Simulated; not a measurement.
## Pb_Li (0) in a 54-atom cell of LiF (Fm-3m)

Aim: the structure, spin and electronic states of Pb_Li in LiF (Fm-3m) with charge 0. The model is a cell of 54 host atoms with 1 Li taken out and 1 Pb put in.

Calculated with an electronic-structure code; plane-wave PAW DFT, PBEsol; relaxation and single points of a defect supercell.

## 1. The structure

The cell holds 54 atoms: 26 Li, 27 F and 1 Pb. Its edges and angles: a = 8.499 Å, b = 8.499 Å, c = 8.499 Å, α = 60.0°, β = 60.0°, γ = 60.0°. It derives from LiF (space group Fm-3m). Nearest the centre at fractional (0.667, 0.667, 0.333): Pb51 at 0.00 Å, F32 at 2.00 Å, F34 at 2.00 Å, F28 at 2.00 Å, F44 at 2.00 Å, F46 at 2.00 Å, F50 at 2.00 Å, Li35 at 2.83 Å.

Coordinates:

```xyz
54
Lattice="0.0000 6.0099 6.0099 6.0099 0.0000 6.0099 6.0099 6.0099 0.0000" Properties=species:S:1:pos:R:3 pbc="T T T"
Li    0.0000    0.0000    0.0000
F     2.0033    2.0033    2.0033
Li    2.0033    2.0033    0.0000
F     4.0066    4.0066    2.0033
Li    4.0066    4.0066    0.0000
F     6.0099    6.0099    2.0033
Li    2.0033    0.0000    2.0033
F     4.0066    2.0033    4.0066
Li    4.0066    2.0033    2.0033
F     6.0099    4.0066    4.0066
Li    6.0099    4.0066    2.0033
F     8.0132    6.0099    4.0066
Li    4.0066    0.0000    4.0066
F     6.0099    2.0033    6.0099
Li    6.0099    2.0033    4.0066
F     8.0132    4.0066    6.0099
Li    8.0132    4.0066    4.0066
F    10.0165    6.0099    6.0099
Li    0.0000    2.0033    2.0033
F     2.0033    4.0066    4.0066
Li    2.0033    4.0066    2.0033
F     4.0066    6.0099    4.0066
Li    4.0066    6.0099    2.0033
F     6.0099    8.0132    4.0066
Li    2.0033    2.0033    4.0066
F     4.0066    4.0066    6.0099
Li    4.0066    4.0066    4.0066
F     6.0099    6.0099    6.0099
Li    6.0099    6.0099    4.0066
F     8.0132    8.0132    6.0099
Li    4.0066    2.0033    6.0099
F     6.0099    4.0066    8.0132
Li    6.0099    4.0066    6.0099
F     8.0132    6.0099    8.0132
Li    8.0132    6.0099    6.0099
F    10.0165    8.0132    8.0132
Li    0.0000    4.0066    4.0066
F     2.0033    6.0099    6.0099
Li    2.0033    6.0099    4.0066
F     4.0066    8.0132    6.0099
Li    4.0066    8.0132    4.0066
F     6.0099   10.0165    6.0099
Li    2.0033    4.0066    6.0099
F     4.0066    6.0099    8.0132
Li    4.0066    6.0099    6.0099
F     6.0099    8.0132    8.0132
Li    6.0099    8.0132    6.0099
F     8.0132   10.0165    8.0132
Li    4.0066    4.0066    8.0132
F     6.0099    6.0099   10.0165
Pb    6.0099    6.0099    8.0132
F     8.0132    8.0132   10.0165
Li    8.0132    8.0132    8.0132
F    10.0165   10.0165   10.0165
```

Screening for the image-charge correction: ε∞ = 2.09, ε0 = 9.46, from a response run on this crystal (DFPT, PBEsol) at that run's own cell.

The cell's shortest repeat is 8.5 Å.

The run is spin-polarised, with the moment locked to 1 μB.

## 2. Relaxing the atoms, PBEsol

Random displacements of about 0.05 Å break the site symmetry at the start, so that the relaxation can reach a distorted minimum if there is one. Forces are taken at one point at (¼, ¼, ¼). The electron count is odd, so at least one spin is unpaired; this run locks the moment at 1 μB.

q0_M1.relax/input.yaml

```yaml
crystal:
  lattice:
    - [0.0, 2.00329385, 2.00329385]
    - [2.00329385, 0.0, 2.00329385]
    - [2.00329385, 2.00329385, 0.0]
  atoms:
    - { symbol: Li, position: [0.0, 0.0, 0.0] }
    - { symbol: F, position: [0.5, 0.5, 0.5] }
  supercell: [3, 3, 3]
  defects: [{ substitution: { at: 50, symbol: Pb } }]
basis:
  ecutwfc: 420
  xc_grid: 2
hamiltonian:
  xc: pbesol
  pseudopotentials: { kind: paw, paw: { folder: soft_1 }, xc_functional: pbe }
kpoints:
  mp_grid: { grid: [1, 1, 1], shift: [0.25, 0.25, 0.25] }
magnetization:
  spin_polarized: true
  initial_magnetization: 1
  spin_locking: { lock_magnetization: hard }
scf:
  occupations: { method: fixed }
  max_iter: 60
output:
  forces: true
  charged_corrections: { epsilon: 2.09, static_epsilon: 9.46 }
relax:
  f_tol: 0.02
  max_steps: 80
  random_displacement: { amplitude: 0.05, seed: 3823 }
checkpoint:
  write: "../q0_M1.relax.run"
  compress: false
  write_wavefunctions: true
  write_every: 100000
```

Command:

```sh
$ dft run input.yaml --threads 4 --pin off --max-ram 7536MiB --backend cpu --events-out ev --progress --plain --runs-dir out
```

Numbers of over 12 decimals in the logs are rounded to 6 here.

The program printed:

```text
[... repeated set-up lines and file paths are left out, and long positions are rounded to six places ...]
Engine: dft, aarch64-unknown-linux-gnu
Pseudopotentials: kind: paw
Pseudopotential: Li, paw, valence charge 3, recommended cutoff 420 eV (normal), soft_1/Li.paw
Pseudopotential: F, paw, valence charge 7, recommended cutoff 420 eV (normal), soft_1/F.paw
Pseudopotential: Pb, paw, valence charge 14, recommended cutoff 420 eV (normal), soft_1/Pb.paw
Functional definition: PBEsol
  exchange = pbesol_x
  correlation = pbesol_c
Crystal: 54 atoms, lattice volume = 434.138 Å³
Basis set: ecut = 420 eV, 8441 PW (Γ), exchange–correlation on 120×120×120 points (8 copies of the dense FFT grid, shifted against one another)
Bands: 195, of which v1, the nominal top of the filled ones, is band 141 counted from 1 (140 counted from 0)
Symmetry: 1 space group operations
k-points: 1
Non-local potential: Li, projectors of the file, l = 0: 3, l = 1: 2, l = 2: 1
Non-local potential: F, projectors of the file, l = 0: 2, l = 1: 2, l = 2: 1
Non-local potential: Pb, projectors of the file, l = 0: 2, l = 1: 2, l = 2: 2, l = 3: 1
PAW form: soft (Blöchl's): semilocal exchange-correlation on the pseudo side does not see the compensation charge
PAW frozen core: F, regenerated for the run's functional, and the local potential with it (the file was generated under x = pbe(κ = 0.804, μ = 0.219515), c = pbe(β = 0.066725))
PAW frozen core: Pb, regenerated for the run's functional, and the local potential with it (the file was generated under x = pbe(κ = 0.804, μ = 0.219515), c = pbe(β = 0.066725))
PAW one-centre angular grid: Li, 110 points (default); XC on 64 Gauss nodes
PAW one-centre angular grid: F, 110 points (default); XC on 64 Gauss nodes
PAW one-centre angular grid: Pb, 590 points (default); XC on 64 Gauss nodes
Initial density: superposition of atomic densities (chi_scale 0.1, normalization cell, long waves kept (reshape's long-wave potential 0.30 eV rms))
Starting moments: Σ|m| = 1 μB on 54 of 54 sites
Initial wavefunctions: pseudopotential atomic-orbital guess
Functional: x = pbesol(κ = 0.804, μ = 0.123457), c = pbesol(β = 0.046)
SCF iter   1: F=—  HF=-38714.487849 eV  |F-HF|=—  |Δ(HF+E_count)|=         —  Δρ=3.52e-2 (↑3.34e-2 ↓3.52e-2)  dr2=1.35e1  dr2_m=5.68e-2  M=1.000 μB ∫|m|=1.005 μB  β_m=0.30  ethr=3.10e-3  ⟨swp⟩=5.0  Hψ=1267  notcnv=0  defer=102
preconditioner: auto → Resta (q_TF=auto, 2.537 Å⁻¹)  ε∞=3.3  [insulator: Δε(μ)=0.293 eV  Ē_g=15.049 eV  n_scr=112 (ndim 8)  ℏωp=22.9 eV  f_vac=0.000  ε∞_Penn≈3.3]
spin=Collinear: Resta preconditioning applied to the charge; magnetization (m = ρ↑ − ρ↓) channel mixes plain (no charge-response kernel on spin).
SCF iter   2: F=—  HF=-38713.648176 eV  |F-HF|=—  |Δ(HF+E_count)|=   8.40e-1  Δρ=2.32e-2 (↑2.13e-2 ↓2.32e-2)  dr2=5.43e0  dr2_m=2.49e-2  M=1.000 μB ∫|m|=1.008 μB  β_m=0.52  ethr=3.10e-3  ⟨swp⟩=3.0  Hψ=593  notcnv=0  defer=104
SCF iter   3: F=—  HF=-38714.373255 eV  |F-HF|=—  |Δ(HF+E_count)|=   7.25e-1  Δρ=7.26e-3 (↑6.70e-3 ↓7.26e-3)  dr2=5.62e-1  dr2_m=1.40e-3  M=1.000 μB ∫|m|=1.029 μB  β_m=0.61  ethr=1.93e-3  ⟨swp⟩=3.0  Hψ=481  notcnv=0  defer=102
SCF iter   4: F=—  HF=-38714.431210 eV  |F-HF|=—  |Δ(HF+E_count)|=   5.80e-2  Δρ=1.49e-3 (↑1.46e-3 ↓1.49e-3)  dr2=3.02e-2  dr2_m=1.12e-4  M=1.000 μB ∫|m|=1.045 μB  β_m=0.70  ethr=2.00e-4  ⟨swp⟩=3.0  Hψ=540  notcnv=0  defer=105
SCF iter   5: F=—  HF=-38714.447082 eV  |F-HF|=—  |Δ(HF+E_count)|=   1.59e-2  Δρ=5.01e-4 (↑5.01e-4 ↓4.89e-4)  dr2=1.80e-3  dr2_m=2.36e-5  M=1.000 μB ∫|m|=1.052 μB  β_m=0.84  ethr=1.07e-5  ⟨swp⟩=3.0  Hψ=583  notcnv=0  defer=105
SCF iter   6: F=—  HF=-38714.449942 eV  |F-HF|=—  |Δ(HF+E_count)|=   2.86e-3  Δρ=2.48e-4 (↑2.48e-4 ↓2.45e-4)  dr2=6.01e-4  dr2_m=2.81e-7  M=1.000 μB ∫|m|=1.053 μB  β_m=0.72  ethr=6.41e-7  ⟨swp⟩=3.0  Hψ=578  notcnv=0  defer=105
SCF iter   7: F=—  HF=-38714.449863 eV  |F-HF|=—  |Δ(HF+E_count)|=   7.94e-5  Δρ=6.31e-5 (↑5.71e-5 ↓6.31e-5)  dr2=3.80e-5  dr2_m=1.83e-7  M=1.000 μB ∫|m|=1.053 μB  β_m=0.76  ethr=2.14e-7  ⟨swp⟩=2.0  Hψ=525  notcnv=0  defer=105
SCF iter   8: F=-38714.449877 eV  HF=-38714.449877 eV  |F-HF|=3.73e-7  |Δ(HF+E_count)|=   1.42e-5  Δρ=1.33e-5 (↑1.23e-5 ↓1.33e-5)  dr2=1.91e-6  dr2_m=1.19e-8  M=1.000 μB ∫|m|=1.053 μB  ethr=3.56e-9  ⟨swp⟩=5.0  Hψ=1141  notcnv=0
SCF 1 converged in 8 iterations: F = -38714.449877 eV  dr2 = 1.91e-6
  greatest PAW one-centre occupation: 1.000 electrons in one spin orbital (limit 2), on the Li atom at site 48 (counted from 0), in its partial waves of l = 0
relax step   1: F+E_penalty+E_count = -38714.44987736 eV  Δ(F+E_penalty+E_count) = +0.000e0 eV  max|allowed force component| = 8.395e0 eV/Å  Δτ_max = 0.0000 Å  (8 SCF iters, dr2 threshold 1.00e-5 eV, accepted)
[... the SCF cycles and remarks between the steps are left out from here to the last step ...]
relax step   2: F+E_penalty+E_count = -38720.12076117 eV  Δ(F+E_penalty+E_count) = -5.671e0 eV  max|allowed force component| = 3.379e0 eV/Å  Δτ_max = 0.1974 Å  (6 SCF iters, dr2 threshold 1.00e-4 eV, accepted)
relax step   3: F+E_penalty+E_count = -38721.70992049 eV  Δ(F+E_penalty+E_count) = -1.589e0 eV  max|allowed force component| = 1.218e0 eV/Å  Δτ_max = 0.2000 Å  (6 SCF iters, dr2 threshold 1.00e-4 eV, accepted)
relax step   4: F+E_penalty+E_count = -38722.11537993 eV  Δ(F+E_penalty+E_count) = -4.055e-1 eV  max|allowed force component| = 2.014e-1 eV/Å  Δτ_max = 0.0969 Å  (5 SCF iters, dr2 threshold 1.00e-4 eV, accepted)
relax step   5: F+E_penalty+E_count = -38722.17098584 eV  Δ(F+E_penalty+E_count) = -5.561e-2 eV  max|allowed force component| = 3.262e-1 eV/Å  Δτ_max = 0.2000 Å  (8 SCF iters, dr2 threshold 2.54e-6 eV, accepted)
relax step   6: F+E_penalty+E_count = -38722.23025174 eV  Δ(F+E_penalty+E_count) = -5.927e-2 eV  max|allowed force component| = 9.312e-2 eV/Å  Δτ_max = 0.0824 Å  (7 SCF iters, dr2 threshold 6.65e-6 eV, accepted)
relax step   7: F+E_penalty+E_count = -38721.89825455 eV  Δ(F+E_penalty+E_count) = +3.320e-1 eV  max|allowed force component| = 4.815e-1 eV/Å  Δτ_max = 0.2000 Å  (8 SCF iters, dr2 threshold 7.07e-7 eV, rejected (line search))
relax step   8: F+E_penalty+E_count = -38722.24919323 eV  Δ(F+E_penalty+E_count) = -1.894e-2 eV  max|allowed force component| = 6.587e-2 eV/Å  Δτ_max = 0.0444 Å  (9 SCF iters, accepted)
relax step   9: F+E_penalty+E_count = -38722.25384809 eV  Δ(F+E_penalty+E_count) = -4.655e-3 eV  max|allowed force component| = 4.882e-2 eV/Å  Δτ_max = 0.0460 Å  (8 SCF iters, accepted)
relax step  10: F+E_penalty+E_count = -38722.25623613 eV  Δ(F+E_penalty+E_count) = -2.388e-3 eV  max|allowed force component| = 2.180e-2 eV/Å  Δτ_max = 0.0129 Å  (6 SCF iters, dr2 threshold 1.19e-6 eV, accepted)
SCF iter   1: F=—  HF=-38722.256054 eV  |F-HF|=—  |Δ(HF+E_count)|=         —  Δρ=2.13e-4 (↑2.13e-4 ↓2.05e-4)  dr2=2.16e-4  dr2_m=1.05e-5  M=1.000 μB ∫|m|=1.035 μB  β_m=0.30  ethr=6.69e-7  ⟨swp⟩=4.0  Hψ=732  notcnv=0  defer=105
SCF iter   2: F=—  HF=-38722.256071 eV  |F-HF|=—  |Δ(HF+E_count)|=   1.70e-5  Δρ=1.49e-4 (↑1.49e-4 ↓1.44e-4)  dr2=1.08e-4  dr2_m=5.27e-6  M=1.000 μB ∫|m|=1.035 μB  β_m=0.64  ethr=7.68e-8  ⟨swp⟩=1.0  Hψ=406  notcnv=0  defer=101
SCF iter   3: F=—  HF=-38722.256107 eV  |F-HF|=—  |Δ(HF+E_count)|=   3.59e-5  Δρ=2.20e-5 (↑2.20e-5 ↓2.11e-5)  dr2=5.88e-6  dr2_m=4.80e-8  M=1.000 μB ∫|m|=1.035 μB  β_m=0.62  ethr=3.85e-8  ⟨swp⟩=2.5  Hψ=514  notcnv=0  defer=100
SCF iter   4: F=—  HF=-38722.256704 eV  |F-HF|=—  |Δ(HF+E_count)|=   5.97e-4  Δρ=7.77e-6 (↑7.77e-6 ↓7.36e-6)  dr2=5.90e-7  dr2_m=6.00e-9  M=1.000 μB ∫|m|=1.035 μB  β_m=0.72  ethr=2.09e-9  ⟨swp⟩=2.0  Hψ=517  notcnv=0  defer=100
iter 5 did not close the SCF: its close was put off for a magnetic moment that had not settled (scf_convergence_deferred on its scf_iter line)
SCF iter   5: F=-38722.256704 eV  HF=-38722.256704 eV  |F-HF|=5.44e-9  |Δ(HF+E_count)|=   3.58e-8  Δρ=1.89e-6 (↑1.79e-6 ↓1.89e-6)  dr2=4.08e-8  dr2_m=8.19e-10  M=1.000 μB ∫|m|=1.035 μB  β_m=0.81  ethr=3.56e-11  ⟨swp⟩=4.5  Hψ=1126  notcnv=0
SCF iter   6: F=-38722.256704 eV  HF=-38722.256704 eV  |F-HF|=1.03e-8  |Δ(HF+E_count)|=   1.84e-8  Δρ=1.25e-6 (↑1.25e-6 ↓1.21e-6)  dr2=1.53e-8  dr2_m=1.53e-10  M=1.000 μB ∫|m|=1.035 μB  ethr=1.45e-11  ⟨swp⟩=2.0  Hψ=917  notcnv=0
SCF 11 converged in 6 iterations: F = -38722.256704 eV  dr2 = 1.53e-8
relax step  11: F+E_penalty+E_count = -38722.25670403 eV  Δ(F+E_penalty+E_count) = -4.679e-4 eV  max|allowed force component| = 8.565e-3 eV/Å  Δτ_max = 0.0067 Å  (6 SCF iters, accepted)
NSCF: frozen V_eff on 1 k-points
the band table was solved once a step of the walk had ended and its energy, with any forces and stress, was formed, with the checks that follow a solve (1935 applications of the Hamiltonian). They found nothing against the state; [...]
SCF converged after 6 iterations
Stability checked in part: among states of this total moment the steps that led to this state did not find it unstable. No probe was made; neither looks for a lower state of another moment (fixed_total_moment; see scf.lower_state_search)
Magnetization: 1.0000 μB (141.0000 up, 140.0000 down)
Absolute magnetization: 1.0378 μB (∫|ρ↑−ρ↓|, with the PAW one-centre terms)
Spin contamination: 0.0017 ħ² per cell (⟨S²⟩ above its minimum at these occupations)
Per-site moments (μB) at R_I (Å): [(0.000365877, 0.727569), (0.000137737, 0.792737), (0.000281905, 0.815382), [... 51 left out ...]
Free energy (F): -38722.256704 eV
Harris-Foulkes:  -38722.256704 eV  (|F-HF|=1.03e-8)
Internal energy: -38722.256704 eV  (E = F + TS)
E sigma→0 (E₀):  -38722.256704 eV
Fermi energy:    8.488353 (↑ 8.488353, ↓ 3.920793) eV
--- Per-component energies (eV) ---
  E_band       = -2943.175070
  E_kinetic    = 6124.711410
  E_local      = -18023.278282  (includes V_loc(G=0)·N_el)
  E_nonlocal   = 2171.813730
  E_hartree    = 6290.626613
  E_xc         = -2520.897548
  E_vxc        = -3131.153880  (∫ρ·V_xc dr)
  E_paw        = -16185.298439  (= ΣΔE_a)
  E_vpaw       = -2666.551655  (= ΣTr[D̂ρ^β])
  E_aug_tail   = 0.026239  (compensation charges beyond the density's cutoff)
  E_ewald      = -16581.168548
  E_core_change = 1.208122  (= ΣΔE_core)
  E_smearing   = -0.000000  (= −TS)
  E_closure    = -0.000000  (closes the sum)
  Σ components = -38722.256704   (vs F -38722.256704, Δ=0.00e0)
--- Forces (eV/Å), atoms counted from 1 ---
  atom   1  Li    -0.00092936    -0.00330941     0.00194044
  atom   2  F      0.00165308    -0.00189497     0.00073919
  [... 25 atoms left out ...]
  atom  28  F      0.00498552    -0.00386883     0.00821205
  [... 3 atoms left out ...]
  atom  32  F      0.00542400     0.00642726    -0.00237129
  [... 1 atom left out ...]
  atom  34  F      0.00283190    -0.00305129    -0.00234241
  atom  35  Li     0.00067673     0.00154039     0.00010854
  [... 8 atoms left out ...]
  atom  44  F     -0.00073989     0.00238295     0.00240051
  [... 1 atom left out ...]
  atom  46  F     -0.00059667    -0.00350608     0.00639626
  atom  47  Li    -0.00032171     0.00119198     0.00169340
  [... 2 atoms left out ...]
  atom  50  F      0.00140126     0.00856483    -0.00595959
  atom  51  Pb    -0.00545332    -0.00291234    -0.00741577
  [... 1 atom left out ...]
  atom  53  Li    -0.00214658     0.00036412     0.00003893
  [... 1 atom left out ...]
  max |Σ_I F_I| component: 3.01e-5 eV/Å
--- Band table (eV) ---
  k-point 0 ↑: bands = ["-38.5112", "-38.4980", "-38.4973", "-38.4893", [... 187 left out ...] "19.2193", "19.3435", "19.4854", "19.4930"]
  k-point 0 ↓: bands = ["-38.4954", "-38.4821", "-38.4817", "-38.4735", [... 187 left out ...] "19.3007", "19.3929", "19.6077", "19.6158"]
--- Relaxed structure (11 steps of the walk, 10 accepted, 0 SCFs on fresh bases) ---
  F+E_penalty+E_count = -38722.25670403 eV   max|allowed force component| = 8.565e-3 eV/Å
  atoms:
    - { symbol: Li, position: [0.006152, 0.007231, -0.006787] }
    - { symbol: F, position: [0.165108, 0.166044, 0.167694] }
    [... 25 atoms left out ...]
    - { symbol: F, position: [0.472148, 0.472089, 0.552735] }
    [... 3 atoms left out ...]
    - { symbol: F, position: [0.472012, 0.885063, 0.139722] }
    [... 1 atom left out ...]
    - { symbol: F, position: [0.445959, 0.861240, 0.529146] }
    - { symbol: Li, position: [0.317828, 0.666754, 0.682209] }
    [... 8 atoms left out ...]
    - { symbol: F, position: [0.883803, 0.472754, 0.140307] }
    [... 1 atom left out ...]
    - { symbol: F, position: [0.860008, 0.446018, 0.529460] }
    - { symbol: Li, position: [0.665686, 0.318682, 0.682465] }
    [... 2 atoms left out ...]
    - { symbol: F, position: [0.860151, 0.861999, 0.113180] }
    - { symbol: Pb, position: [0.667076, 0.667992, 0.335311] }
    [... 1 atom left out ...]
    - { symbol: Li, position: [0.665708, 0.667167, 0.678168] }
    [... 1 atom left out ...]
```

Elapsed: 83 s, on 4 threads of Arm Neoverse V1, shared host; peak memory 1.3 GiB; 5.3 min of CPU time.

Relaxation path:

```
step  energy less that of the first step (eV)  largest force component (eV/Å)
   1                                   0.0000                          8.3946
   2                                  -5.6709                          3.3792
   3                                  -7.2600                          1.2184
   4                                  -7.6655                          0.2014
   5                                  -7.7211                          0.3262
   6                                  -7.7804                          0.0931
   7                                  -7.4484                          0.4815
   8                                  -7.7993                          0.0659
   9                                  -7.8040                          0.0488
  10                                  -7.8064                          0.0218
  11                                  -7.8068                          0.0086
```

Relaxation step 7 was tried and not accepted.

The atoms that moved most (Å, from the sites as typed, ahead of the random displacement, the mean shift of all atoms taken out):

```
atom      dx      dy      dz  length
 F50  -0.158  -0.162   0.337   0.406
 F46  -0.156   0.335  -0.161   0.403
 F34   0.334  -0.152  -0.154   0.398
 F28   0.141   0.147  -0.332   0.390
 F32   0.140  -0.332   0.146   0.389
 F44  -0.331   0.143   0.143   0.387
Li37  -0.002  -0.091   0.087   0.126
Li47  -0.002   0.087  -0.091   0.126
```

The largest force component ends at 0.0086 eV/Å, within the tolerance of 0.02 eV/Å. The energy fell by 7.81 eV, counted from the randomly displaced start.

Neighbours of Pb51 at the end:

```
atom  distance (Å)
 F34         2.338
 F46         2.339
 F50         2.339
 F44         2.352
 F32         2.355
 F28         2.356
Li15         2.904
Li39         2.904
Li53         2.905
Li45         2.922
Li49         2.922
Li33         2.923
Li13         2.957
Li21         2.958
 Li9         2.958
Li37         2.958
```

(Part 1 of 2 ends here.)

[Logs are printed without paths, hosts, clocks, repeated set-up lines and the standing remarks that a program may print on its own settings, such as how far it seeks lower states.]

[Hosts, paths, dates, database ids (printed as entryN), source tags and the programs' standing remarks are cut or masked in the printed files.]

[A defect's name tells the site on which it was built; relaxed atoms can leave that site.]

[For some hosts the program warned that the k-mesh of the response run may be too coarse for force constants and the static dielectric constant; such warnings are not shown here.]
